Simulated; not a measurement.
**Charge state +1 of V_Zn in KZnF3 (Pm-3m)**

How does the lattice of KZnF3 (Pm-3m) respond to V_Zn at charge +1, and which states lie at the filling edge? The model is a cell of 40 host atoms with 1 Zn taken out.

Main program and level: unnamed code; plane-wave PAW DFT, PBEsol; relaxation and single points of a defect supercell at fixed charge in a uniform background.

### 1. The structure

The cell holds 39 atoms: 8 K, 7 Zn and 24 F. Its edges and angles: a = 8.104 Å, b = 8.104 Å, c = 8.104 Å, α = 90.0°, β = 90.0°, γ = 90.0°. It derives from KZnF3 (space group Pm-3m). Nearest the centre at fractional (0.750, 0.250, 0.250): F22 at 2.03 Å, F29 at 2.03 Å, F23 at 2.03 Å, F24 at 2.03 Å, F33 at 2.03 Å, F3 at 2.03 Å, K30 at 3.51 Å, K21 at 3.51 Å. The cell carries charge +1.

Known beforehand: the electronic dielectric constant, 2.43, and the static one, 9.94, computed on the host (DFPT, PBEsol).

The cell's shortest repeat is 8.1 Å.

The run is spin-polarised, with the moment locked to 1 μB.

### 2. Geometry, PBEsol

Each atom starts 0.03 Å or so off its site in a random direction: a symmetric start keeps its symmetry, and would miss off-centre moves and Jahn–Teller distortions. Forces are taken at one point at (¼, ¼, ¼). The cell holds 1 electron fewer than the neutral one, with a uniform background that keeps it neutral on the whole. The electron count is odd, so at least one spin is unpaired; this run locks the moment at 1 μB.

Input file qp1_M1.relax/input.yaml:

```yaml
crystal:
  lattice:
    - [8.10382899, 0.0, 0.0]
    - [0.0, 8.10382899, 0.0]
    - [0.0, 0.0, 8.10382899]
  atoms:
    - { symbol: K, position: [0.0, 0.0, 0.0] }
    - { symbol: Zn, position: [0.25, 0.25, 0.25] }
    - { symbol: F, position: [0.0, 0.25, 0.25] }
    - { symbol: F, position: [0.25, 0.0, 0.25] }
    - { symbol: F, position: [0.25, 0.25, 0.0] }
    - { symbol: K, position: [0.0, 0.0, 0.5] }
    - { symbol: Zn, position: [0.25, 0.25, 0.75] }
    - { symbol: F, position: [0.0, 0.25, 0.75] }
    - { symbol: F, position: [0.25, 0.0, 0.75] }
    - { symbol: F, position: [0.25, 0.25, 0.5] }
    - { symbol: K, position: [0.0, 0.5, 0.0] }
    - { symbol: Zn, position: [0.25, 0.75, 0.25] }
    - { symbol: F, position: [0.0, 0.75, 0.25] }
    - { symbol: F, position: [0.25, 0.5, 0.25] }
    - { symbol: F, position: [0.25, 0.75, 0.0] }
    - { symbol: K, position: [0.0, 0.5, 0.5] }
    - { symbol: Zn, position: [0.25, 0.75, 0.75] }
    - { symbol: F, position: [0.0, 0.75, 0.75] }
    - { symbol: F, position: [0.25, 0.5, 0.75] }
    - { symbol: F, position: [0.25, 0.75, 0.5] }
    - { symbol: K, position: [0.5, 0.0, 0.0] }
    - { symbol: F, position: [0.5, 0.25, 0.25] }
    - { symbol: F, position: [0.75, 0.0, 0.25] }
    - { symbol: F, position: [0.75, 0.25, 0.0] }
    - { symbol: K, position: [0.5, 0.0, 0.5] }
    - { symbol: Zn, position: [0.75, 0.25, 0.75] }
    - { symbol: F, position: [0.5, 0.25, 0.75] }
    - { symbol: F, position: [0.75, 0.0, 0.75] }
    - { symbol: F, position: [0.75, 0.25, 0.5] }
    - { symbol: K, position: [0.5, 0.5, 0.0] }
    - { symbol: Zn, position: [0.75, 0.75, 0.25] }
    - { symbol: F, position: [0.5, 0.75, 0.25] }
    - { symbol: F, position: [0.75, 0.5, 0.25] }
    - { symbol: F, position: [0.75, 0.75, 0.0] }
    - { symbol: K, position: [0.5, 0.5, 0.5] }
    - { symbol: Zn, position: [0.75, 0.75, 0.75] }
    - { symbol: F, position: [0.5, 0.75, 0.75] }
    - { symbol: F, position: [0.75, 0.5, 0.75] }
    - { symbol: F, position: [0.75, 0.75, 0.5] }
  host:
    repeats: [2, 2, 2]
    atoms:
      - { symbol: K, position: [0.0, 0.0, 0.0] }
      - { symbol: Zn, position: [0.5, 0.5, 0.5] }
      - { symbol: F, position: [0.0, 0.5, 0.5] }
      - { symbol: F, position: [0.5, 0.0, 0.5] }
      - { symbol: F, position: [0.5, 0.5, 0.0] }
total_charge: 1
basis:
  ecutwfc: 420
  xc_grid: 2
hamiltonian:
  xc: pbesol
kpoints:
  mp_grid: { grid: [1, 1, 1], shift: [0.25, 0.25, 0.25] }
magnetization:
  spin_polarized: true
  initial_magnetization: 1
  spin_locking: { lock_magnetization: hard }
scf:
  occupations: { method: fixed }
  max_iter: 100
output:
  forces: true
  charged_corrections:
    epsilon: 2.43
    static_epsilon: 9.94
    defect_position: [0.75, 0.25, 0.25]
relax:
  f_tol: 0.03
  max_steps: 80
  random_displacement: { amplitude: 0.03, seed: 3605 }
checkpoint:
  write: "../qp1_M1.relax.run"
  compress: false
  write_wavefunctions: true
  write_every: 100000
```

The run is started by

```console
> dft run input.yaml --threads 4 --pin off --max-ram 6594MiB --backend cpu --events-out ev --progress --plain --runs-dir out
```

Numbers of over 12 decimals in the logs are rounded to 6 here.

What it wrote:

```text
[... repeated set-up lines and file paths are left out, and long positions are rounded to six places ...]
Engine: dft, aarch64-unknown-linux-gnu
Pseudopotentials: kind: paw
Pseudopotential: K, paw, valence charge 9, recommended cutoff 420 eV (normal), K.paw
Pseudopotential: Zn, paw, valence charge 12, recommended cutoff 420 eV (normal), Zn.paw
Pseudopotential: F, paw, valence charge 7, recommended cutoff 420 eV (normal), F.paw
Functional definition: PBEsol
  exchange = pbesol_x
  correlation = pbesol_c
Crystal: 39 atoms, lattice volume = 532.195 Å³
Basis set: ecut = 420 eV, 10395 PW (Γ), exchange–correlation on 120×120×120 points (8 copies of the dense FFT grid, shifted against one another)
Bands: 201, of which v1, the nominal top of the filled ones, is band 162 counted from 1 (161 counted from 0)
Symmetry: 1 space group operations
k-points: 1
Non-local potential: K, projectors of the file, l = 0: 3, l = 1: 2, l = 2: 2
Non-local potential: Zn, projectors of the file, l = 0: 2, l = 1: 2, l = 2: 3, l = 3: 1
Non-local potential: F, projectors of the file, l = 0: 2, l = 1: 2, l = 2: 1
PAW form: soft (Blöchl's): semilocal exchange-correlation on the pseudo side does not see the compensation charge
PAW frozen core: K, regenerated for the run's functional, and the local potential with it (the file was generated under x = pbe(κ = 0.804, μ = 0.219515), c = pbe(β = 0.066725))
PAW frozen core: Zn, regenerated for the run's functional, and the local potential with it (the file was generated under x = pbe(κ = 0.804, μ = 0.219515), c = pbe(β = 0.066725))
PAW frozen core: F, regenerated for the run's functional, and the local potential with it (the file was generated under x = pbe(κ = 0.804, μ = 0.219515), c = pbe(β = 0.066725))
PAW one-centre angular grid: K, 110 points (default); XC on 64 Gauss nodes
PAW one-centre angular grid: Zn, 590 points (default); XC on 64 Gauss nodes
PAW one-centre angular grid: F, 110 points (default); XC on 64 Gauss nodes
Initial density: superposition of atomic densities (chi_scale 0.1, normalization cell, long waves kept (reshape's long-wave potential 0.36 eV rms))
Starting moments: Σ|m| = 1 μB on 39 of 39 sites
Initial wavefunctions: pseudopotential atomic-orbital guess
Functional: x = pbesol(κ = 0.804, μ = 0.123457), c = pbesol(β = 0.046)
SCF iter   1: F=—  HF=-54388.405426 eV  |F-HF|=—  |Δ(HF+E_count)|=         —  Δρ=9.94e-2 (↑9.36e-2 ↓9.94e-2)  dr2=1.66e2  dr2_m=2.38e-1  M=1.000 μB ∫|m|=1.067 μB  β_m=0.30  ethr=3.10e-3  ⟨swp⟩=5.0  Hψ=1180  notcnv=0  defer=74
preconditioner: auto → Resta (q_TF=auto, 2.510 Å⁻¹)  ε∞=4.2  [insulator: Δε(μ)=0.007 eV  Ē_g=15.836 eV  n_scr=146 (ndim 8)  ℏωp=28.2 eV  f_vac=0.010  ε∞_Penn≈4.2]
spin=Collinear: Resta preconditioning applied to the charge; magnetization (m = ρ↑ − ρ↓) channel mixes plain (no charge-response kernel on spin).
SCF iter   2: F=—  HF=-54348.556048 eV  |F-HF|=—  |Δ(HF+E_count)|=    3.98e1  Δρ=4.57e-2 (↑4.02e-2 ↓4.57e-2)  dr2=3.73e1  dr2_m=2.75e-1  M=1.000 μB ∫|m|=1.057 μB  β_m=0.37  ethr=3.10e-3  ⟨swp⟩=3.5  Hψ=789  notcnv=0  defer=75
SCF iter   3: F=—  HF=-54341.716758 eV  |F-HF|=—  |Δ(HF+E_count)|=    6.84e0  Δρ=5.61e-2 (↑3.47e-2 ↓5.61e-2)  dr2=4.70e1  dr2_m=1.34e0  M=1.000 μB ∫|m|=1.118 μB  β_m=0.33  ethr=3.10e-3  ⟨swp⟩=3.0  Hψ=759  notcnv=0  defer=74
SCF iter   4: F=—  HF=-54338.229064 eV  |F-HF|=—  |Δ(HF+E_count)|=    3.49e0  Δρ=3.22e-2 (↑2.42e-2 ↓3.22e-2)  dr2=1.65e1  dr2_m=3.44e-1  M=1.000 μB ∫|m|=1.085 μB  β_m=0.35  ethr=3.10e-3  ⟨swp⟩=2.0  Hψ=747  notcnv=0  defer=72
SCF iter   5: F=—  HF=-54336.641411 eV  |F-HF|=—  |Δ(HF+E_count)|=    1.59e0  Δρ=2.57e-2 (↑1.89e-2 ↓2.57e-2)  dr2=1.10e1  dr2_m=2.44e-1  M=1.000 μB ∫|m|=1.165 μB  β_m=0.33  ethr=3.10e-3  ⟨swp⟩=2.0  Hψ=698  notcnv=0  defer=75
SCF iter   6: F=—  HF=-54336.168500 eV  |F-HF|=—  |Δ(HF+E_count)|=   4.73e-1  Δρ=3.65e-2 (↑2.08e-2 ↓3.65e-2)  dr2=1.98e1  dr2_m=6.45e-1  M=1.000 μB ∫|m|=1.117 μB  β_m=0.26  ethr=3.10e-3  ⟨swp⟩=2.0  Hψ=535  notcnv=0  defer=75
SCF iter   7: F=—  HF=-54335.425056 eV  |F-HF|=—  |Δ(HF+E_count)|=   7.43e-1  Δρ=1.38e-2 (↑1.20e-2 ↓1.38e-2)  dr2=3.03e0  dr2_m=1.34e-1  M=1.000 μB ∫|m|=1.218 μB  β_m=0.27  ethr=3.10e-3  ⟨swp⟩=2.0  Hψ=436  notcnv=0  defer=75
SCF iter   8: F=—  HF=-54335.316199 eV  |F-HF|=—  |Δ(HF+E_count)|=   1.09e-1  Δρ=1.08e-2 (↑1.02e-2 ↓1.08e-2)  dr2=2.19e0  dr2_m=7.59e-2  M=1.000 μB ∫|m|=1.109 μB  β_m=0.27  ethr=9.39e-4  ⟨swp⟩=2.0  Hψ=344  notcnv=0  defer=75
SCF iter   9: F=—  HF=-54335.222058 eV  |F-HF|=—  |Δ(HF+E_count)|=   9.41e-2  Δρ=1.19e-2 (↑1.19e-2 ↓7.53e-3)  dr2=1.78e0  dr2_m=1.91e-1  M=1.000 μB ∫|m|=1.699 μB  β_m=0.36  ethr=6.78e-4  ⟨swp⟩=2.0  Hψ=344  notcnv=0  defer=75
SCF iter  10: F=—  HF=-54335.355343 eV  |F-HF|=—  |Δ(HF+E_count)|=   1.33e-1  Δρ=1.25e-2 (↑1.25e-2 ↓9.48e-3)  dr2=2.41e0  dr2_m=6.99e-2  M=1.000 μB ∫|m|=1.132 μB  β_m=0.31  ethr=5.50e-4  ⟨swp⟩=2.0  Hψ=436  notcnv=0  defer=75
SCF iter  11: F=—  HF=-54335.215220 eV  |F-HF|=—  |Δ(HF+E_count)|=   1.40e-1  Δρ=1.01e-2 (↑1.01e-2 ↓6.28e-3)  dr2=1.20e0  dr2_m=7.21e-2  M=1.000 μB ∫|m|=1.154 μB  β_m=0.28  ethr=5.50e-4  ⟨swp⟩=2.0  Hψ=344  notcnv=0  defer=75
SCF iter  12: F=—  HF=-54335.167746 eV  |F-HF|=—  |Δ(HF+E_count)|=   4.75e-2  Δρ=8.98e-3 (↑8.98e-3 ↓4.01e-3)  dr2=8.79e-1  dr2_m=6.52e-2  M=1.000 μB ∫|m|=1.169 μB  β_m=0.28  ethr=3.73e-4  ⟨swp⟩=2.0  Hψ=344  notcnv=0  defer=75
SCF iter  13: F=—  HF=-54335.155114 eV  |F-HF|=—  |Δ(HF+E_count)|=   1.26e-2  Δρ=8.88e-3 (↑8.88e-3 ↓3.34e-3)  dr2=6.12e-1  dr2_m=6.67e-2  M=1.000 μB ∫|m|=1.536 μB  β_m=0.24  ethr=2.72e-4  ⟨swp⟩=2.0  Hψ=343  notcnv=0  defer=72
SCF iter  14: F=—  HF=-54335.126950 eV  |F-HF|=—  |Δ(HF+E_count)|=   2.82e-2  Δρ=5.02e-3 (↑5.02e-3 ↓2.17e-3)  dr2=1.43e-1  dr2_m=4.12e-2  M=1.000 μB ∫|m|=1.397 μB  β_m=0.27  ethr=1.89e-4  ⟨swp⟩=2.0  Hψ=435  notcnv=0  defer=72
SCF iter  15: F=—  HF=-54335.144472 eV  |F-HF|=—  |Δ(HF+E_count)|=   1.75e-2  Δρ=9.74e-3 (↑9.74e-3 ↓2.69e-3)  dr2=7.03e-1  dr2_m=9.53e-2  M=1.000 μB ∫|m|=1.968 μB  β_m=0.20  ethr=4.43e-5  ⟨swp⟩=2.0  Hψ=344  notcnv=0  defer=75  recentre
SCF iter  16: F=—  HF=-54335.131614 eV  |F-HF|=—  |Δ(HF+E_count)|=   1.29e-2  Δρ=4.48e-3 (↑4.48e-3 ↓1.51e-3)  dr2=8.91e-2  dr2_m=3.30e-2  M=1.000 μB ∫|m|=1.492 μB  β_m=0.16  ethr=4.43e-5  ⟨swp⟩=2.0  Hψ=344  notcnv=0  defer=75
SCF iter  17: F=—  HF=-54335.137844 eV  |F-HF|=—  |Δ(HF+E_count)|=   6.23e-3  Δρ=4.58e-3 (↑4.58e-3 ↓1.24e-3)  dr2=1.06e-1  dr2_m=3.35e-2  M=1.000 μB ∫|m|=1.529 μB  β_m=0.15  ethr=2.76e-5  ⟨swp⟩=2.0  Hψ=343  notcnv=0  defer=74
[...]
relax step   8: F+E_penalty+E_count = -54336.68616926 eV  Δ(F+E_penalty+E_count) = -1.145e-3 eV  max|allowed force component| = 7.077e-3 eV/Å  Δτ_max = 0.0075 Å  (20 SCF iters, accepted)
NSCF: frozen V_eff on 1 k-points
the band table was solved once a step of the walk had ended and its energy, with any forces and stress, was formed, with the checks that follow a solve (1771 applications of the Hamiltonian). They found nothing against the state; [...]
SCF converged after 20 iterations
Stability checked in part: among states of this total moment the steps that led to this state did not find it unstable. No probe was made; neither looks for a lower state of another moment (fixed_total_moment; see scf.lower_state_search)
Magnetization: 1.0000 μB (162.0000 up, 161.0000 down)
Absolute magnetization: 1.9271 μB (∫|ρ↑−ρ↓|, with the PAW one-centre terms)
Spin contamination: 0.4619 ħ² per cell (⟨S²⟩ above its minimum at these occupations)
Per-site moments (μB) at R_I (Å): [(-0.000267228, 1.141719), (0.175206, 0.754602), (0.124496, 0.754602), [... 36 left out ...]
Free energy (F): -54336.686169 eV
Harris-Foulkes:  -54336.686169 eV  (|F-HF|=2.76e-9)
Internal energy: -54336.686169 eV  (E = F + TS)
E sigma→0 (E₀):  -54336.686169 eV
Fermi energy:    2.849252 (↑ 2.849252, ↓ 2.812941) eV
--- Per-component energies (eV) ---
  E_band       = -1483.823350
  E_kinetic    = 7872.708205
  E_local      = -31807.632612  (includes V_loc(G=0)·N_el)
  E_nonlocal   = 6212.469598
  E_hartree    = 12471.550454
  E_xc         = -3889.625700
  E_vxc        = -4092.399779  (∫ρ·V_xc dr)
  E_paw        = -23292.869138  (= ΣΔE_a)
  E_vpaw       = -4612.115303  (= ΣTr[D̂ρ^β])
  E_aug_tail   = 0.045546  (compensation charges beyond the density's cutoff)
  E_ewald      = -21910.795711
  E_core_change = 7.463189  (= ΣΔE_core)
  E_smearing   = -0.000000  (= −TS)
  E_closure    = 0.000000  (closes the sum)
  E_deformation_potential = 13.159685  (in the stress; not in F)
  Σ components = -54336.686169   (vs F -54336.686169, Δ=0.00e0)
--- Forces (eV/Å), atoms counted from 1 ---
  atom   1  K     -0.00062465     0.00085135    -0.00013418
  atom   2  Zn     0.00208978     0.00225865    -0.00265324
  atom   3  F     -0.00054908    -0.00039112     0.00044005
  atom   4  F     -0.00075015    -0.00034040     0.00049639
  atom   5  F     -0.00005863     0.00000454     0.00138168
  atom   6  K     -0.00114480     0.00058006     0.00015199
  atom   7  Zn    -0.00154152    -0.00025929     0.00158297
  atom   8  F     -0.00146676    -0.00009710    -0.00006834
  atom   9  F      0.00146857     0.00018563    -0.00258535
  atom  10  F     -0.00003137     0.00050840     0.00012624
  atom  11  K     -0.00016395    -0.00082827     0.00037699
  atom  12  Zn     0.00003313    -0.00118311     0.00059501
  atom  13  F      0.00175076     0.00028790    -0.00248969
  atom  14  F     -0.00033975    -0.00142607    -0.00018125
  atom  15  F     -0.00007688     0.00171563    -0.00298683
  atom  16  K     -0.00130967    -0.00063997    -0.00075126
  atom  17  Zn    -0.00094043    -0.00026513     0.00008580
  atom  18  F      0.00392786    -0.00112902     0.00156366
  atom  19  F      0.00223222     0.00026432    -0.00086478
  atom  20  F     -0.00148463     0.00062878     0.00442119
  atom  21  K      0.00086735     0.00047117     0.00106978
  atom  22  F     -0.00162518     0.00023333     0.00016943
  atom  23  F     -0.00063754    -0.00707721     0.00096305
  atom  24  F     -0.00041271     0.00047062    -0.00243042
  atom  25  K      0.00116318     0.00062079    -0.00069461
  atom  26  Zn     0.00282265    -0.00245662     0.00200846
  atom  27  F     -0.00035465    -0.00017096    -0.00021291
  atom  28  F      0.00012153     0.00150390     0.00004660
  atom  29  F     -0.00019968    -0.00009897     0.00044867
  atom  30  K      0.00017519    -0.00057863     0.00108724
  atom  31  Zn    -0.00339922     0.00245018     0.00338449
  atom  32  F      0.00168293     0.00039085    -0.00132796
  atom  33  F     -0.00109102     0.00465833     0.00051747
  atom  34  F      0.00186666    -0.00045166    -0.00117065
  atom  35  K      0.00098966    -0.00065252    -0.00094091
  atom  36  Zn    -0.00116622     0.00105766    -0.00024595
  atom  37  F     -0.00395337    -0.00087370     0.00024365
  atom  38  F      0.00007567     0.00036514     0.00054495
  atom  39  F      0.00205668    -0.00058506    -0.00196870
  max |Σ_I F_I| component: 2.40e-6 eV/Å
--- Charged-cell corrections in eV (Makov–Payne, q = +1.000 e, ε = 9.940) ---
  F (periodic)     = -54336.686169  (uncorrected; the corrections below are reported, never added to it)
  E_corr1          = +0.253600  (monopole, q²α_M/2εL)
  F Makov-Payne    = -54336.432569  (F + E_corr1; no measured alignment; for a localised charge, not one spread in a band: unchecked)
  no potential alignment in this run, which stands beside a crystal: run the host's input off dft write-host-input, and read the two finished runs by dft place-levels (neither reads a slab, a wire or a sheet, whose cell leaves a vacuum)
--- Band table (eV) ---
  k-point 0 ↑: bands = ["-23.0009", "-22.9937", "-22.9733", "-22.9723", [... 193 left out ...] "14.7837", "14.8571", "14.8753", "14.9510"]
  k-point 0 ↓: bands = ["-23.0009", "-22.9939", "-22.9735", "-22.9726", [... 193 left out ...] "14.7920", "14.8601", "14.8777", "14.9558"]
--- Relaxed structure (8 steps of the walk, 8 accepted, 0 SCFs on fresh bases) ---
  F+E_penalty+E_count = -54336.68616926 eV   max|allowed force component| = 7.077e-3 eV/Å
  atoms:
    - { symbol: K, position: [-0.008884, 0.009340, 0.008235] }
    - { symbol: Zn, position: [0.249661, 0.250335, 0.249778] }
    - { symbol: F, position: [0.023932, 0.252322, 0.249927] }
    - { symbol: F, position: [0.249241, -0.001571, 0.250607] }
    - { symbol: F, position: [0.249819, 0.251252, -0.005266] }
    - { symbol: K, position: [-0.009538, 0.010102, 0.490576] }
    - { symbol: Zn, position: [0.249617, 0.250378, 0.749745] }
    - { symbol: F, position: [0.004631, 0.249654, 0.749566] }
    - { symbol: F, position: [0.249207, -0.002877, 0.749829] }
    - { symbol: F, position: [0.249487, 0.249428, 0.504764] }
    - { symbol: K, position: [-0.008839, 0.491437, 0.008278] }
    - { symbol: Zn, position: [0.249664, 0.750363, 0.249752] }
    - { symbol: F, position: [0.004764, 0.750701, 0.248745] }
    - { symbol: F, position: [0.250124, 0.502285, 0.248866] }
    - { symbol: F, position: [0.249065, 0.751409, 0.000416] }
    - { symbol: K, position: [-0.008536, 0.491892, 0.491566] }
    - { symbol: Zn, position: [0.249603, 0.750379, 0.749759] }
    - { symbol: F, position: [-0.001082, 0.749125, 0.749659] }
    - { symbol: F, position: [0.249708, 0.503624, 0.749944] }
    - { symbol: F, position: [0.250270, 0.749144, 0.499111] }
    - { symbol: K, position: [0.507830, 0.008888, 0.007894] }
    - { symbol: F, position: [0.475408, 0.248398, 0.249564] }
    - { symbol: F, position: [0.748139, -0.024719, 0.248033] }
    - { symbol: F, position: [0.749438, 0.248440, -0.024540] }
    - { symbol: K, position: [0.508129, 0.009251, 0.491177] }
    - { symbol: Zn, position: [0.749580, 0.250427, 0.749703] }
    - { symbol: F, position: [0.494594, 0.251162, 0.749883] }
    - { symbol: F, position: [0.750644, -0.001521, 0.749259] }
    - { symbol: F, position: [0.749804, 0.252362, 0.523965] }
    - { symbol: K, position: [0.508785, 0.490660, 0.008883] }
    - { symbol: Zn, position: [0.749703, 0.750377, 0.249661] }
    - { symbol: F, position: [0.494529, 0.750016, 0.251023] }
    - { symbol: F, position: [0.751341, 0.525494, 0.251233] }
    - { symbol: F, position: [0.751090, 0.750077, -0.005406] }
    - { symbol: K, position: [0.508147, 0.491493, 0.491204] }
    - { symbol: Zn, position: [0.749604, 0.750399, 0.749702] }
    - { symbol: F, position: [0.500244, 0.751800, 0.749693] }
    - { symbol: F, position: [0.748560, 0.502325, 0.750142] }
    - { symbol: F, position: [0.747846, 0.750753, 0.504840] }
```

The job ended after 3.5 min (4 threads of Arm Neoverse V1, shared host; peak memory 1.5 GiB).

Step by step:

```csv
step,energy less that of the first step (eV),largest force component (eV/Å)
1,0.0000,1.6514
2,-0.9826,1.1616
3,-1.4239,0.3746
4,-1.5130,0.1014
5,-1.5183,0.1282
6,-1.5221,0.0706
7,-1.5224,0.0503
8,-1.5236,0.0071
```

The atoms that moved most (Å, from the sites as typed, ahead of the random displacement, the mean shift of all atoms taken out):

```
atom      dx      dy      dz  length
 F33   0.014   0.204   0.012   0.204
 F23  -0.012  -0.203  -0.014   0.204
  F3   0.197   0.016   0.002   0.198
 F24  -0.002  -0.016  -0.197   0.197
 F29   0.001   0.016   0.196   0.197
 F22  -0.196  -0.016  -0.001   0.197
  K6  -0.074   0.079  -0.074   0.131
 K30   0.074  -0.079   0.074   0.131
```

Final coordinates:

```xyz
39
Lattice="8.1038 0.0000 0.0000 0.0000 8.1038 0.0000 0.0000 0.0000 8.1038" Properties=species:S:1:pos:R:3 pbc="T T T"
K    -0.0720    0.0757    0.0667
Zn    2.0232    2.0287    2.0242
F     0.1939    2.0448    2.0254
F     2.0198   -0.0127    2.0309
F     2.0245    2.0361   -0.0427
K    -0.0773    0.0819    3.9755
Zn    2.0229    2.0290    6.0758
F     0.0375    2.0232    6.0744
F     2.0195   -0.0233    6.0765
F     2.0218    2.0213    4.0905
K    -0.0716    3.9825    0.0671
Zn    2.0232    6.0808    2.0239
F     0.0386    6.0836    2.0158
F     2.0270    4.0704    2.0168
F     2.0184    6.0893    0.0034
K    -0.0692    3.9862    3.9836
Zn    2.0227    6.0809    6.0759
F    -0.0088    6.0708    6.0751
F     2.0236    4.0813    6.0774
F     2.0281    6.0709    4.0447
K     4.1154    0.0720    0.0640
F     3.8526    2.0130    2.0224
F     6.0628   -0.2003    2.0100
F     6.0733    2.0133   -0.1989
K     4.1178    0.0750    3.9804
Zn    6.0745    2.0294    6.0755
F     4.0081    2.0354    6.0769
F     6.0831   -0.0123    6.0719
F     6.0763    2.0451    4.2461
K     4.1231    3.9762    0.0720
Zn    6.0755    6.0809    2.0232
F     4.0076    6.0780    2.0342
F     6.0887    4.2585    2.0360
F     6.0867    6.0785   -0.0438
K     4.1179    3.9830    3.9806
Zn    6.0747    6.0811    6.0755
F     4.0539    6.0925    6.0754
F     6.0662    4.0708    6.0790
F     6.0604    6.0840    4.0911
```

The largest force component ends at 0.0071 eV/Å, within the tolerance of 0.03 eV/Å. The energy fell by 1.52 eV, counted from the randomly displaced start.

The atoms nearest to the centre after the run:

| atom | distance (Å) |
| --- | --- |
| F3 | 2.220 |
| F29 | 2.220 |
| F24 | 2.225 |
| F22 | 2.225 |
| F23 | 2.226 |
| F33 | 2.233 |
| K6 | 3.373 |
| K30 | 3.383 |
| K1 | 3.385 |
| K25 | 3.386 |
| K11 | 3.389 |
| K35 | 3.390 |
| K16 | 3.392 |
| K21 | 3.394 |

(Continued in part 2 of 2.)

[Logs are printed without paths, hosts, clocks, repeated set-up lines and the standing remarks that a program may print on its own settings, such as how far it seeks lower states.]

[Hosts, paths, dates, database ids (printed as entryN), source tags and the programs' standing remarks are cut or masked in the printed files.]

[A defect's name tells the site on which it was built; relaxed atoms can leave that site.]

[For some hosts the program warned that the k-mesh of the response run may be too coarse for force constants and the static dielectric constant; such warnings are not shown here.]
